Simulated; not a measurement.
## InSe (R3m): how G0W0 depends on its starting point

One-shot GW is not self-consistent; how far does the start matter for InSe (R3m)?

Calculated with an electronic-structure code; G0W0 on several functionals, plane waves, PAW.

Report form: the programs' logs are mostly left out.

The database entry behind the starting cell differs from later determinations by our own check (c about 1.5 % long), so it need not match the best structure at ambient conditions.

In doubt: masses and optical values from hybrid runs of this build are listed as unsure (step 4), which bears on the screening that GW takes from such a start.

## 1. The starting structure

Symmetry: R3m, No. 160, trigonal system. Conventional cell: a = 4.000 Å, b = 4.000 Å, c = 25.320 Å, α = 90.00°, β = 90.00°, γ = 120.00°. Nearest to In lie 3 Se at 2.64 Å and 1 In at 2.82 Å. In has 3 Se at 2.63 Å and 1 In at 2.82 Å nearest. Se has 3 In at 2.64 Å nearest. Se has 3 In at 2.63 Å nearest. Farther neighbours and most contacts between anions are not listed.

The cell and positions come from the Crystallography Open Database and are kept as given unless a step says otherwise. The default PAW set here is soft_2. Its files were made with PBE.

## 2. G0W0 on LDA

Now the one-shot GW correction: screening in the RPA, then the self-energy of the levels asked for.

This step: G0W0 on LDA, plane waves, PAW.

Contents of input.yaml:

```yaml
crystal:
  lattice:
    - [2.0, 1.1547005384, 8.44]
    - [-2.0, 1.1547005384, 8.44]
    - [0.0, -2.3094010768, 8.44]
  atoms:
    - { symbol: In, position: [0.0, 0.0, 0.0] }
    - { symbol: In, position: [0.1114, 0.1114, 0.1114] }
    - { symbol: Se, position: [0.6165, 0.6165, 0.6165] }
    - { symbol: Se, position: [0.8281, 0.8281, 0.8281] }
kpoints:
  mp_grid: { grid: [4, 4, 4] }
hamiltonian:
  xc: lda
scf:
  occupations: { method: fixed }
gw:
  n_empty_bands: 349
  ecut_chi: 120
  qp_bands: [v2, c2]
  qp_kpoints: band_edges
  screening: { model: contour_deformation }
```

Launch:

```
> dft run input.yaml --threads 3 --pin off --max-ram 92160MiB --backend cuda --events-out ev --progress --plain --runs-dir out --devices 1 --max-vram 13GiB  # rebuilt from the run's record
```

The job ended after 34 s (1 × NVIDIA H100 80GB HBM3 (shared by 6 runs) with 3 threads of AMD EPYC 7R13 (Zen 3), shared host; peak memory 1.6 GiB).

This step gave:

| Quantity | Value |
| --- | --- |
| bands summed | 378 |
| RPA ε∞ on this mesh (eigenvalues) | 11.21, 11.21, 309.3 |
| plane waves in the screening matrix | 363 |
| q-points in the mesh | 64 |
| G0W0 gap on the mesh | 0.8141 eV |
| k of the valence top | -0.5, -0.5, -0.5 |
| k of the conduction bottom | -0.5, -0.5, -0.5 |
| starting gap on the mesh | 0.2102 eV |
| Z at the valence top | 0.7034 |
| Z at the conduction bottom | 0.7227 |
| least direct G0W0 gap on the computed points | 0.8141 eV |

The gap on the mesh goes from 0.21 eV to 0.81 eV, a correction of +0.60 eV. The program marks an edge row as in doubt. Between the two edge states, bare exchange in place of the xc potential would open the gap by 4.54 eV, and correlation takes back 3.94 eV.

## 3. G0W0 on r2SCAN

One-shot GW remembers its start. Another functional's orbitals and levels show by how much.

This step: G0W0 on r2SCAN, plane waves, PAW.

input.yaml: that of step 2 with these lines changed.

```diff
@@ -13,3 +13,3 @@
 hamiltonian:
-  xc: lda
+  xc: r2scan
 scf:
```

Wall time 80 s (1 × NVIDIA H100 80GB HBM3 (shared by 6 runs) with 3 threads); peak memory 2.3 GiB.

Numbers from this step:

```
bands summed                                 : 378
RPA ε∞ on this mesh (eigenvalues)            : 7.956, 7.956, 10.49
plane waves in the screening matrix          : 363
q-points in the mesh                         : 64
G0W0 gap on the mesh                         : 1.379 eV
k of the valence top                         : -0.5, -0.5, -0.5
k of the conduction bottom                   : -0.5, -0.5, -0.5
starting gap on the mesh                     : 0.8639 eV
Z at the valence top                         : 0.7786
Z at the conduction bottom                   : 0.8012
least direct G0W0 gap on the computed points : 1.379 eV
```

Against the run with 4×4×4 mesh, 349 empty bands, screening to 120 eV on LDA, the gap moves by +0.56 eV, while the start moved by +0.65 eV.

## 4. G0W0 on HSE06

This step: G0W0 on HSE06, plane waves, PAW.

input.yaml: that of step 3 with these lines changed.

```diff
@@ -13,3 +13,3 @@
 hamiltonian:
-  xc: r2scan
+  xc: hse06
 scf:
```

Wall time 1.9 min (1 × NVIDIA H100 80GB HBM3 (shared by 6 runs) with 3 threads); peak memory 2.1 GiB.

This step gave:

- bands summed: 378
- RPA ε∞ on this mesh (eigenvalues): 7.032, 7.032, 7.452
- plane waves in the screening matrix: 363
- G0W0 gap on the mesh: 1.540 eV
- k of the valence top: -0.5, -0.5, -0.5
- k of the conduction bottom: -0.5, -0.5, -0.5
- starting gap on the mesh: 1.183 eV
- least direct G0W0 gap on the computed points: 1.540 eV

Against the run with 4×4×4 mesh, 349 empty bands, screening to 120 eV on r2SCAN, the gap moves by +0.16 eV, while the start moved by +0.32 eV.

## 5. Side by side

All on the 4×4×4 mesh with 349 empty bands and screening to 120 eV. Times are wall times on 1 × NVIDIA H100 80GB HBM3 (shared by 6 runs) with 3 threads of AMD EPYC 7R13 (Zen 3), shared host, good to a factor of about two.

| start | starting gap (eV) | shift (eV) | G0W0 gap (eV) | RPA ε∞ (harmonic mean) | Z (valence, conduction) | time |
| --- | --- | --- | --- | --- | --- | --- |
| LDA | 0.21 | +0.60 | 0.81 | 16.51 | 0.70, 0.72 | 34 s |
| r2SCAN | 0.86 | +0.52 | 1.38 | 8.65 | 0.78, 0.80 | 80 s |
| HSE06 | 1.18 | +0.36 | 1.54 | 7.17 | 0.79, 0.81 | 1.9 min |

How the two edges are built up, in eV (the quasiparticle level is the starting level plus Σx plus Σc less Vxc):

| run | edge | start | Σx | Σc | Vxc | Z | QP |
| --- | --- | --- | --- | --- | --- | --- | --- |
| LDA | valence top | 6.98 | -15.98 | 0.68 | -15.07 | 0.70 | 6.74 |
| LDA | conduction bottom | 7.19 | -10.60 | -3.26 | -14.22 | 0.72 | 7.55 |
| r2SCAN | valence top | 7.06 | -16.31 | 0.85 | -15.08 | 0.78 | 6.68 |
| r2SCAN | conduction bottom | 7.93 | -10.16 | -3.31 | -13.60 | 0.80 | 8.05 |
| HSE06 | valence top | 6.87 | -16.20 | 0.83 | -15.07 | 0.79 | 6.56 |
| HSE06 | conduction bottom | 8.06 | -9.87 | -3.33 | -13.25 | 0.81 | 8.10 |

For a hybrid start, Vxc holds its share of exact exchange.

## 6. Outcome

```yaml
g0w0_lda: 0.81 eV (start 0.21 eV)
g0w0_r2scan: 1.38 eV (start 0.86 eV)
g0w0_hse06: 1.54 eV (start 1.18 eV)
known_limits: not at the basis limit; screening runs away on this mesh; no spin-orbit coupling
```

The starting gaps span 0.97 eV and the G0W0 gaps 0.73 eV. Between LDA and HSE06, 0.73 eV of the 0.97 eV survives, 75 %. The smallest correction, +0.36 eV, is on HSE06, the start nearest to reproducing itself. Bands and cutoff are finite, so the gap is not at the basis limit. The miss can reach some tenths of an eV and take either sign; the mesh is an error of its own. For the LDA start: On this mesh the RPA ε∞ passes 90, more than nearly any semiconductor shows; a coarse mesh does this where one point with a narrow direct gap carries much weight. The screening is then too strong, and the G0W0 gap should not be taken as the material's. The many-body steps are scalar-relativistic: spin-orbit coupling is not in them. The program marks a band-edge row as in doubt, so the gap is less sure than its digits.

[Paths, hosts, dates, memory and timing lines, banners, echoed tables and standing remarks are left out of the program output.]

[Logs are printed without paths, hosts, clocks, repeated set-up lines and the standing remarks that a program may print on its own settings, such as how far it seeks lower states.]

[Runs of the session that timed out or met a known fault of the program may be left out.]

[Cells called generated may have been cut or substituted from an entry of the Crystallography Open Database or the Materials Project.]

[Hosts, paths, dates, database ids (printed as entryN), source tags and the programs' standing remarks are cut or masked in the printed files.]
